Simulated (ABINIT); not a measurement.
# MgO (P6_3mc): G0W0 with ABINIT, start to end, part 2 of 3

How does a plane-wave GW calculation on MgO (P6_3mc) run from the first input to the gap?

ABINIT 10.8.3; PBEsol and many-body steps on it, plane waves. Known limits of the many-body steps: not at the basis limit; coarse k mesh.

So far. Step 2 (Ground state): The gap is direct, at Γ.

## Step 3: Bands along the symmetry lines

Level of this step: DFT, PBEsol, plane waves, norm-conserving pseudopotentials (ABINIT).

The cheap functional maps the bands first; the places of the edges decide which points the dearer methods must see.

File run.abi:

```
acell 3*1.0 Angstrom
rprim 
  3.307786986490 0.000000000027 0.000000000000
  -1.653893493269 2.864627560595 0.000000000000
  0.000000000000 0.000000000000 4.982881670000
ntypat 2
znucl 12 8
natom 4
typat 1 1 2 2
xred 
  0.333333333333 0.666666666667 0.002159740000
  0.666666666667 0.333333333333 0.502159740000
  0.333333333333 0.666666666667 0.402440260000
  0.666666666667 0.333333333333 0.902440260000
pp_dirpath "pseudos"
pseudos "Mg.upf, O.upf"
ecut 38
iscf -2
irdden 1
kptopt 0
nkpt 75
kpt 
  0.00000000 0.00000000 0.00000000
  0.06250000 0.00000000 0.00000000
  0.12500000 0.00000000 0.00000000
  0.18750000 0.00000000 0.00000000
  0.25000000 0.00000000 0.00000000
  0.31250000 0.00000000 0.00000000
  0.37500000 0.00000000 0.00000000
  0.43750000 0.00000000 0.00000000
  0.50000000 0.00000000 0.00000000
  0.47916667 0.04166667 0.00000000
  0.45833333 0.08333333 0.00000000
  0.43750000 0.12500000 0.00000000
  0.41666666 0.16666666 0.00000000
  0.39583333 0.20833333 0.00000000
  0.37500000 0.25000000 0.00000000
  0.35416666 0.29166666 0.00000000
  0.33333333 0.33333333 0.00000000
  0.29166666 0.29166666 0.00000000
  0.25000000 0.25000000 0.00000000
  0.20833333 0.20833333 0.00000000
  0.16666666 0.16666666 0.00000000
  0.12500000 0.12500000 0.00000000
  0.08333333 0.08333333 0.00000000
  0.04166667 0.04166667 0.00000000
  0.00000000 0.00000000 0.00000000
  0.00000000 0.00000000 0.06250000
  0.00000000 0.00000000 0.12500000
  0.00000000 0.00000000 0.18750000
  0.00000000 0.00000000 0.25000000
  0.00000000 0.00000000 0.31250000
  0.00000000 0.00000000 0.37500000
  0.00000000 0.00000000 0.43750000
  0.00000000 0.00000000 0.50000000
  0.06250000 0.00000000 0.50000000
  0.12500000 0.00000000 0.50000000
  0.18750000 0.00000000 0.50000000
  0.25000000 0.00000000 0.50000000
  0.31250000 0.00000000 0.50000000
  0.37500000 0.00000000 0.50000000
  0.43750000 0.00000000 0.50000000
  0.50000000 0.00000000 0.50000000
  0.47916667 0.04166667 0.50000000
  0.45833333 0.08333333 0.50000000
  0.43750000 0.12500000 0.50000000
  0.41666666 0.16666666 0.50000000
  0.39583333 0.20833333 0.50000000
  0.37500000 0.25000000 0.50000000
  0.35416666 0.29166666 0.50000000
  0.33333333 0.33333333 0.50000000
  0.29166666 0.29166666 0.50000000
  0.25000000 0.25000000 0.50000000
  0.20833333 0.20833333 0.50000000
  0.16666666 0.16666666 0.50000000
  0.12500000 0.12500000 0.50000000
  0.08333333 0.08333333 0.50000000
  0.04166667 0.04166667 0.50000000
  0.00000000 0.00000000 0.50000000
  0.50000000 0.00000000 0.50000000
  0.50000000 0.00000000 0.43750000
  0.50000000 0.00000000 0.37500000
  0.50000000 0.00000000 0.31250000
  0.50000000 0.00000000 0.25000000
  0.50000000 0.00000000 0.18750000
  0.50000000 0.00000000 0.12500000
  0.50000000 0.00000000 0.06250000
  0.50000000 -0.00000000 0.00000000
  0.33333333 0.33333333 0.50000000
  0.33333333 0.33333333 0.43750000
  0.33333333 0.33333333 0.37500000
  0.33333333 0.33333333 0.31250000
  0.33333333 0.33333333 0.25000000
  0.33333333 0.33333333 0.18750000
  0.33333333 0.33333333 0.12500000
  0.33333333 0.33333333 0.06250000
  0.33333333 0.33333333 0.00000000
istwfk *1
nband 27
nbdbuf 6
tolwfr 1e-07
nstep 50
prtwf 0
prtvol 0
indata_prefix "in"
outdata_prefix "out"
tmpdata_prefix "tmp"
```

On the command line:

```
> OMP_NUM_THREADS=1 mpirun -n 4 abinit run.abi > log
```

Numbers of over 12 decimals in the logs are rounded to 6 here.

The log of the run:

```text
.Version 10.8.3 of ABINIT. v10.8.2 released Aug 2026.

 Symmetries : space group P6_3 m c (#186); Bravais hP (primitive hexag.)
[... echo of the input left out ...]
== DATASET  1 ==================================================================
-   mpi_nproc: 4, omp_nthreads: 1 (-1 if OMP is not activated)

--- !DatasetInfo
iteration_state: {dtset: 1, }
dimensions: {natom: 4, nkpt: 75, mband: 27, nsppol: 1, nspinor: 1, nspden: 1, mpw: 3594, }
cutoff_energies: {ecut:  38.0, pawecutdg:  -1.0, }
electrons: {nelect:   3.20000000E+01, charge:   0.00000000E+00, occopt:   1.00000000E+00, tsmear:   1.00000000E-02, }

 Real(R)+Recip(G) space primitive vectors, cartesian coordinates (Bohr,Bohr^-1):
 R(1)=  6.2508115  0.0000000  0.0000000  G(1)=  0.1599792  0.0923641  0.0000000
 R(2)= -3.1254057  5.4133615  0.0000000  G(2)=  0.0000000  0.1847281  0.0000000
 R(3)=  0.0000000  0.0000000  9.4162817  G(3)=  0.0000000  0.0000000  0.1061990
 Unit cell volume ucvol=  3.1862722E+02 bohr^3
 Angles (23,13,12)=  9.00000000E+01  9.00000000E+01  1.20000000E+02 degrees

 getcut: wavevector=  0.0000  0.0000  0.0000  ngfft=  36  36  54
         ecut(hartree)=     38.000   => boxcut(ratio)=   2.06660

--- Pseudopotential description ------------------------------------------------
- Mg Generated using ONCVPSP code by D. R. Hamann
- 12.00000  10.00000  180301                  znucl, zion, pspdat
12 -116133 1 -1 1510                          pspcod,pspxc,lmax,lloc,mmax
     nproj     2     2     0
  pspatm : epsatm=    9.18226799
         --- l  ekb(1:nproj) -->
             0    2.230603   -0.826587
             1   -6.503151   -2.501445
 pspatm: atomic psp has been read  and splines computed

- O Generated using ONCVPSP code by D. R. Hamann
-  8.00000   6.00000  180301                  znucl, zion, pspdat
12 -116133 2 -1 936                           pspcod,pspxc,lmax,lloc,mmax
     nproj     2     2     1
  pspatm : epsatm=    6.22910120
         --- l  ekb(1:nproj) -->
             0    6.050032    0.820363
[...]
2   -1.335834
 pspatm: atomic psp has been read  and splines computed

--------------------------------------------------------------------------------

================================================================================
 prteigrs : about to open file out_EIG
 Non-SCF case, kpt    1 (  0.00000  0.00000  0.00000), residuals and eigenvalues=
  8.65E-08  7.59E-08  8.78E-09  3.02E-08  9.08E-09  5.24E-08  1.20E-08  3.53E-08
  7.94E-08  2.42E-08  5.63E-08  2.28E-08  4.82E-08  1.03E-08  4.78E-08  3.39E-08
  4.03E-08  3.65E-08  7.11E-08  2.95E-08  6.97E-08  8.90E-08  5.23E-08  4.58E-07
[...]
-2.5454E+00 -2.5452E+00 -1.3339E+00 -1.3320E+00 -1.3317E+00 -1.3317E+00
 -1.3314E+00 -1.3314E+00 -5.1013E-01 -4.7903E-01 -3.8855E-02  5.4033E-02
  5.4033E-02  6.6665E-02  6.6665E-02  8.3006E-02  2.0666E-01  3.9239E-01
[...]
Non-SCF case, kpt    3 (  0.12500  0.00000  0.00000), residuals and eigenvalues=
[...]
Non-SCF case, kpt   74 (  0.33333  0.33333  0.06250), residuals and eigenvalues=
[...]
Non-SCF case, kpt   75 (  0.33333  0.33333  0.00000), residuals and eigenvalues=
[...]
1.0549E-02  3.5105E-02  3.7875E-02  3.7875E-02  3.8208E-01  3.8514E-01
  4.5217E-01  4.5217E-01  5.6203E-01  5.6346E-01  5.6346E-01  7.0237E-01
[...]
--- !ResultsGS
iteration_state: {dtset: 1, }
comment   : Summary of ground state results
lattice_vectors:
- [  6.2508115,   0.0000000,   0.0000000, ]
- [ -3.1254057,   5.4133615,   0.0000000, ]
- [  0.0000000,   0.0000000,   9.4162817, ]
lattice_lengths: [   6.25081,    6.25081,    9.41628, ]
lattice_angles: [ 90.000,  90.000, 120.000, ] # degrees, (23, 13, 12)
lattice_volume:   3.1862722E+02
convergence: {deltae:  0.000E+00, res2:  0.000E+00, residm:  9.980E-08, diffor:  0.000E+00, }
etotal    :  -1.51806572E+02
entropy   :   0.00000000E+00
fermie    :   8.30057598E-02
cartesian_stress_tensor: null
pressure_GPa: null
xred      :
- [  3.3333E-01,   6.6667E-01,   2.1597E-03, Mg]
- [  6.6667E-01,   3.3333E-01,   5.0216E-01, Mg]
- [  3.3333E-01,   6.6667E-01,   4.0244E-01,  O]
- [  6.6667E-01,   3.3333E-01,   9.0244E-01,  O]
cartesian_forces: null
force_length_stats: {min: null, max: null, mean: null, }

 Integrated electronic density in atomic spheres:
 ------------------------------------------------
 Atom  Sphere_radius  Integrated_density
[...]
================================================================================

 ----iterations are completed or convergence reached----

 Mean square residual over all n,k,spin=   39.631E-09; max=  99.805E-09
 reduced coordinates (array xred) for    4 atoms
[...]
cartesian coordinates (angstrom) at end:
    1     -1.6e-11     1.909752     0.010762
    2      1.653893     0.954876     2.502203
    3     -1.6e-11     1.909752     2.005312
    4      1.653893     0.954876     4.496753
 length scales=  1.889726125908  1.889726125908  1.889726125908 bohr
              =  1.000000000000  1.000000000000  1.000000000000 angstroms
 prteigrs : about to open file out_EIG
 Eigenvalues (hartree) for nkpt=  75  k points:
 kpt#   1, nband= 27, wtk=  1.00000, kpt=  0.0000  0.0000  0.0000 (reduced coord)
[...]
kpt#   2, nband= 27, wtk=  1.00000, kpt=  0.0625  0.0000  0.0000 (reduced coord)
[...]
kpt#   3, nband= 27, wtk=  1.00000, kpt=  0.1250  0.0000  0.0000 (reduced coord)
[...]
kpt#  74, nband= 27, wtk=  1.00000, kpt=  0.3333  0.3333  0.0625 (reduced coord)
[...]
0.70439    0.85602    0.92368
 kpt#  75, nband= 27, wtk=  1.00000, kpt=  0.3333  0.3333  0.0000 (reduced coord)
[...]
-0.47848   -0.47848   -0.02014    0.01055    0.01055    0.03511    0.03787    0.03787
   0.38208    0.38514    0.45217    0.45217    0.56203    0.56346    0.56346    0.70237
   0.70237    0.86206    0.92731

== END DATASET(S) ==============================================================
================================================================================

 -outvars: echo values of variables after computation  --------
            nband          27
             nkpt          75
          spgroup         186
 [... the other variables as echoed above ...]

 Calculation completed.
```

Wall time 18 s (4 MPI ranks of Arm Neoverse V2, shared host); peak memory 0.36 GiB.

This step gave:

| Quantity | Value |
| --- | --- |
| gap | 3.365 eV |
| k of the valence top | 0, 0, 0 |
| k of the conduction bottom | 0, 0, 0 |
| least direct gap | 3.365 eV |

The gap is 3.365 eV, as in the run before at this level.

Electronic bands along the path, in eV, zero at the top of the highest filled band:

```
    point  band 13  band 14  band 15  band 16  band 17  band 18  band 19  band 20
        Γ    -0.79    -0.44    -0.44     0.00     3.36     8.42    10.22    14.00
  halfway    -1.51    -1.09    -0.46    -0.24     5.46     9.17     9.94    11.09
        M    -1.78    -1.32    -0.84    -0.52     7.62     7.97     9.11    10.66
  halfway    -1.72    -1.56    -0.93    -0.87     7.89     8.19     9.31    10.60
        K    -1.97    -1.30    -1.23    -1.23     8.14     8.22    10.05    10.05
  halfway    -1.81    -1.07    -0.65    -0.33     5.96     9.04    10.32    10.62
        Γ    -0.79    -0.44    -0.44     0.00     3.36     8.42    10.22    14.00
  halfway    -0.74    -0.74    -0.50    -0.50     4.26     7.48    11.22    14.05
        A    -0.62    -0.62    -0.62    -0.62     5.88     5.88    13.10    13.10
  halfway    -0.81    -0.81    -0.79    -0.79     6.79     6.79    11.47    11.47
        L    -0.95    -0.95    -0.73    -0.73     7.24     7.24    10.69    10.69
  halfway    -1.55    -1.55    -0.48    -0.48     7.71     7.71    10.38    10.38
        H    -2.14    -2.14    -0.39    -0.39     8.33     8.33     9.81     9.81
  halfway    -1.08    -1.08    -0.65    -0.65     7.04     7.04    11.22    11.22
        A    -0.62    -0.62    -0.62    -0.62     5.88     5.88    13.10    13.10
jump to L    -0.95    -0.95    -0.73    -0.73     7.24     7.24    10.69    10.69
  halfway    -1.36    -1.22    -0.65    -0.59     7.34     7.52    10.05    10.73
        M    -1.78    -1.32    -0.84    -0.52     7.62     7.97     9.11    10.66
jump to H    -2.14    -2.14    -0.39    -0.39     8.33     8.33     9.81     9.81
  halfway    -2.41    -1.57    -0.72    -0.72     8.21     8.31     9.93     9.93
        K    -1.97    -1.30    -1.23    -1.23     8.14     8.22    10.05    10.05
```

The electronic bands as a text plot (rows in eV, shown from -8.0 to 9.4 only):

```
    9.0 | +++++++++     +++++                               +
    8.3 |+    ++++++++++     +++              +++           +++++
    7.6 |      ++++    +        +        +++++   ++     +++++
    6.8 |     +         +        +   ++++          ++   +
    6.1 |    +           +        +++                +++
    5.4 |   +             +      +
    4.7 |  +
    3.9 | +                +++ ++
    3.2 |+                    +
    2.5 |
    1.8 |
    1.0 |
    0.3 |*                   **
   -0.4 |**********    ***************   **********************
   -1.1 |*************************   ********     ***   *****  **
   -1.9 |  ****************       ***        *****    **   **** *
   -2.6 |   *** *  ********      *   ***     *********   ********
   -3.3 |***   ****        ******       *****           *****
   -4.0 |
   -4.7 |
   -5.5 |
   -6.2 |
   -6.9 |
   -7.6 |
         Γ      M    K        Γ   A       L    H       A|L M|H  K
```

## Step 4: Empty states on the mesh, 3×3×4 mesh, 881 bands

The sums over transitions need many empty states on a uniform mesh; this step solves for them.

File run.abi:

```
acell 3*1.0 Angstrom
rprim 
  3.307786986490 0.000000000027 0.000000000000
  -1.653893493269 2.864627560595 0.000000000000
  0.000000000000 0.000000000000 4.982881670000
ntypat 2
znucl 12 8
natom 4
typat 1 1 2 2
xred 
  0.333333333333 0.666666666667 0.002159740000
  0.666666666667 0.333333333333 0.502159740000
  0.333333333333 0.666666666667 0.402440260000
  0.666666666667 0.333333333333 0.902440260000
pp_dirpath "pseudos"
pseudos "Mg.upf, O.upf"
ecut 38
ngkpt 3 3 4
nshiftk 1
shiftk 0 0 0
kptopt 1
chksymbreak 0
irdden 1
istwfk *1
nband 881
prtvol 0
optdriver 6
gwr_task "HDIAGO"
paral_kgb 0
occopt 1
indata_prefix "in"
outdata_prefix "out"
tmpdata_prefix "tmp"
```

The log of the run:

```text
[banner, memory and clock lines left out]
.Version 10.8.3 of ABINIT. v10.8.2 released Aug 2026.

 Symmetries : space group P6_3 m c (#186); Bravais hP (primitive hexag.)
[... echo of the input left out ...]
== DATASET  1 ==================================================================
-   mpi_nproc: 4, omp_nthreads: 1 (-1 if OMP is not activated)

--- !DatasetInfo
iteration_state: {dtset: 1, }
dimensions: {natom: 4, nkpt: 9, mband: 881, nsppol: 1, nspinor: 1, nspden: 1, mpw: 3588, }
cutoff_energies: {ecut:  38.0, pawecutdg:  -1.0, }
electrons: {nelect:   3.20000000E+01, charge:   0.00000000E+00, occopt:   1.00000000E+00, tsmear:   1.00000000E-02, }

.Using double precision arithmetic; gwpc =  8

- Reading GS density from: in_DEN

--- Pseudopotential description ------------------------------------------------
- Mg Generated using ONCVPSP code by D. R. Hamann
- 12.00000  10.00000  180301                  znucl, zion, pspdat
12 -116133 1 -1 1510                          pspcod,pspxc,lmax,lloc,mmax
     nproj     2     2     0
  pspatm : epsatm=    9.18226799
         --- l  ekb(1:nproj) -->
             0    2.230603   -0.826587
             1   -6.503151   -2.501445
 pspatm: atomic psp has been read  and splines computed

- O Generated using ONCVPSP code by D. R. Hamann
-  8.00000   6.00000  180301                  znucl, zion, pspdat
12 -116133 2 -1 936                           pspcod,pspxc,lmax,lloc,mmax
     nproj     2     2     1
  pspatm : epsatm=    6.22910120
         --- l  ekb(1:nproj) -->
             0    6.050032    0.820363
             1   -4.739617   -1.153841
             2   -1.335834
 pspatm: atomic psp has been read  and splines computed

   9.86327628E+02                                ecore*ucvol(ha*bohr**3)

 Total charge density [el/Bohr^3]
)     Maximum=    3.3836E+00  at reduced coord.    0.7222    0.3889    0.5185
)     Minimum=    3.5249E-03  at reduced coord.    0.0000    0.0000    0.1667
   Integrated=    3.2000E+01

 === KS gaps after direct diagonalization ===
 Direct band gap semiconductor
 Fundamental gap:     3.365 (eV)
   VBM:     2.259 (eV) at k: [ 0.0000E+00,  0.0000E+00,  0.0000E+00]
   CBM:     5.624 (eV) at k: [ 0.0000E+00,  0.0000E+00,  0.0000E+00]
 Direct gap:         3.365 (eV) at k: [ 0.0000E+00,  0.0000E+00,  0.0000E+00]

== END DATASET(S) ==============================================================

 -outvars: echo values of variables after computation  --------
           etotal      0.0000000000E+00
            nband         881
             nkpt           9
          spgroup         186
 [... the other variables as echoed above ...]

 Calculation completed.
```

Elapsed: 1.8 min, on 4 MPI ranks; peak memory 3.1 GiB; 7.1 min of CPU time.

Numbers from this step:

| Item | Value |
| --- | --- |
| gap | 3.365 eV |
| k of the valence top | 0, 0, 0 |
| k of the conduction bottom | 0, 0, 0 |
| least direct gap | 3.365 eV |
| k points computed | 9 |
| lowest point of the top converged band, above the valence top | 385.4041 eV |

On this mesh the gap is 3.365 eV.

## Step 5: Screening, 3×3×4 mesh, 873 bands, screening to 500.7 eV

The RPA dielectric matrix is built and inverted for each q.

This step: RPA screening on PBEsol, plane waves, norm-conserving pseudopotentials.

run.abi: that of step 4 with these lines changed.

```diff
@@ -22,10 +22,11 @@
 chksymbreak 0
-irdden 1
 istwfk *1
-nband 881
-prtvol 0
-optdriver 6
-gwr_task "HDIAGO"
-paral_kgb 0
 occopt 1
+irdwfk 1
+optdriver 3
+nband 873
+ecuteps 18.4
+inclvkb 2
+awtr 1
+symchi 1
 indata_prefix "in"
```

The log of the run:

```text
.Version 10.8.3 of ABINIT. v10.8.2 released Aug 2026.

 Symmetries : space group P6_3 m c (#186); Bravais hP (primitive hexag.)
[... echo of the input left out ...]
== DATASET  1 ==================================================================
-   mpi_nproc: 4, omp_nthreads: 1 (-1 if OMP is not activated)

--- !DatasetInfo
iteration_state: {dtset: 1, }
dimensions: {natom: 4, nkpt: 9, mband: 873, nsppol: 1, nspinor: 1, nspden: 1, mpw: 3588, }
cutoff_energies: {ecut:  38.0, pawecutdg:  -1.0, }
electrons: {nelect:   3.20000000E+01, charge:   0.00000000E+00, occopt:   1.00000000E+00, tsmear:   1.00000000E-02, }

 SCREENING: Calculation of the susceptibility and dielectric matrices

 Based on a program developped by R.W. Godby, V. Olevano, G. Onida, and L. Reining.
 Incorporated in ABINIT by V. Olevano, G.-M. Rignanese, and M. Torrent.
.Using double precision arithmetic ; gwpc =  8

[... cell and pseudopotentials left out ...]
--------------------------------------------------------------------------------

 ==== K-mesh for the wavefunctions ====
 Number of points in the irreducible wedge :     9
[... list of points left out ...]
 Together with 12 symmetry operations and time-reversal symmetry
 yields    36 points in the full Brillouin Zone.

 ==== Q-mesh for the screening function ====
 Number of points in the irreducible wedge :     9
[... list of points left out ...]
 Together with 12 symmetry operations and time-reversal symmetry
 yields    36 points in the full Brillouin Zone.

 setmesh: FFT mesh size selected  =    27x   27x   48
          total number of points  =        34992

 vcoul_init : cutoff-mode = AUXILIARY_FUNCTION
 q-points for optical limit:   1
     1)      0.000010    0.000020    0.000030

- screening: taking advantage of time-reversal symmetry
- Maximum band index for partially occupied states nbvw = 16
- Remaining bands to be divided among processors   nbcw = 857
- Number of bands treated by each node ~214

 Number of electrons calculated from density =   32.0000; Expected =   32.0000
 average of density, n =  0.100431
 r_s =    1.3346
 omega_plasma =   30.5696 [eV]

 calculating chi0 at frequencies [eV] :
  1    0.000000E+00    0.000000E+00
  2    0.000000E+00    3.056956E+01

--------------------------------------------------------------------------------
  q-point number  1        q = ( 0.000000, 0.000000, 0.000000) [r.l.u.]
--------------------------------------------------------------------------------
[... chi0 elements left out ...]
 For q-point:  0.000010 0.000020 0.000030
  dielectric constant =   3.0698
  dielectric constant without local fields =   3.3272

  Average fulfillment of the sum rule on Im[epsilon] for q-point    1 :    103.76  [%]
[... wings left out ...]
  q-point number  2        q = ( 0.333333, 0.000000, 0.000000) [r.l.u.]
--------------------------------------------------------------------------------
[... chi0 elements left out ...]
  Average fulfillment of the sum rule on Im[epsilon] for q-point    2 :    105.81  [%]

 [... 7 further q-points ...]
```

Run time: 30 min. Hardware: 4 MPI ranks; peak memory 5.6 GiB.

This step gave:

```
ε∞ with local fields, on this mesh, along the program's q direction : 3.070
the same without local fields                                       : 3.327
plasma frequency                                                    : 30.57 eV
plane waves in the screening matrix                                 : 1171
```

Local fields lower ε∞ by 8 %. On a Γ-centred mesh this coarse the value itself is usually too large, while a short band sum pulls it down.

(Continued in part 3 of 3.)

[Paths, hosts, dates, memory and timing lines, banners, echoed tables and standing remarks are left out of the program output.]

[Logs are printed without paths, hosts, clocks, repeated set-up lines and the standing remarks that a program may print on its own settings, such as how far it seeks lower states.]

[Runs of the session that timed out or met a known fault of the program may be left out.]

[Hosts, paths, dates, database ids (printed as entryN), source tags and the programs' standing remarks are cut or masked in the printed files.]

[G0W0 gaps are taken among the corrected bands and points alone; a level outside them can change the order at an edge.]

[Where the unnamed code stands beside ABINIT at settings called matched, ABINIT's density can come from a denser mesh and the files from another edition; pairs whose starting gaps differed by over 0.03 eV were left out, so agreement reads better than it is.]
